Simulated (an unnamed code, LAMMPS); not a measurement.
# Gap against volume in glassy 85GeO2-15Li2O (mol %) (78 atoms)

Density of this cell: 3.76 g/cm³. The cell holds 78 atoms: 22 Ge, 8 Li and 48 O. Cell: a = 9.789 Å, b = 10.774 Å, c = 10.173 Å, α = 88.1°, β = 94.1°, γ = 88.5°. The starting structure: 78 atoms (22 Ge, 8 Li, 48 O) placed at random at 3.6 g/cm³, melted at 4000 K for 10 ps at fixed volume with the Morse and Coulomb pair potential with partial charges (Pedone, Malavasi, Menziani, Cormack and Segre, J. Phys. Chem. B 110, 11780 (2006)). Quenched from 4000 K to 300 K at 1000 K/ps and fixed volume, held 10 ps at zero pressure.

Calculated with the unnamed code: Kohn-Sham DFT, PBE, PAW (set soft_2), plane waves; cutoff 420 eV, Γ point, fixed occupations. The relaxed cell was scaled evenly and the atoms were relaxed at each volume. The gap is that between the highest filled and the lowest empty Kohn-Sham level on the run's k-points.

```
volume (Å³/atom)  gap (eV)
          12.337               2.008
          12.885               2.050
          13.296                   ?
          13.707               1.929
          14.119               1.833
          14.530               1.683
```

**Question.** Fit a straight line in ln V to the rows given and interpolate to the withheld row.

Worked fit:

A volume deformation potential makes the spacing linear in u = ln(V/V0), with V0 = 13.707 Å³ the relaxed volume; v is the spacing.

| u = ln(V/V0) | v (eV) |
| --- | --- |
| -0.105361 | 2.0077 |
| -0.0618767 | 2.0497 |
| 0 | 1.9291 |
| 0.0295584 | 1.8333 |
| 0.0582690 | 1.6825 |

With n = 5: mean u = -0.0158820, mean v = 1.90046, Σ(u − ū)² = 0.017937, Σ(u − ū)(v − v̄) = -0.035219. Slope b = -0.035219 / 0.017937 = -1.9634; intercept a = v̄ − b ū = 1.8693.

At the withheld volume u = -0.03046, and v = a + b u.

Prediction at 13.296: 1.929 eV. The run gave 2.007 eV, so the fit is low by 0.078 eV (3.9 % of the value).

The rows follow a line only loosely (correlation 0.88 in size over all rows, under the 0.97 asked here), so the slope of -1.96 eV is a mean trend and no deformation potential. Among the rows given, the largest miss of the fit is at 14.530, by 0.072 eV (20 % of the range of the table).

Limits: The table spans 16 % in volume, wide for a linear law. Semilocal functionals tend to put gaps under measured ones. Only the Γ point is sampled. Atoms move by up to 1.2 Å in these relaxations, so the structure changes along the series. Defect or tail levels can set the spacing of a disordered cell.

Wall times in the study that this comes from, which may hold more runs than are used here (unnamed code, PBE, Li4Ge11O24, 78 atoms, k-mesh 1×1×1, cutoff 420 eV), all on 4 threads of Intel Xeon Platinum 8488C (Sapphire Rapids), shared host:

| run | runs | wall time |
| --- | --- | --- |
| SCF and DOS | 1 | 9.6 s |
| relaxation of atoms | 5 | 38 s to 2.3 min each |

[Logs are printed without paths, hosts, clocks, repeated set-up lines and the standing remarks that a program may print on its own settings, such as how far it seeks lower states.]

[Hosts, paths, dates, database ids (printed as entryN), source tags and the programs' standing remarks are cut or masked in the printed files.]
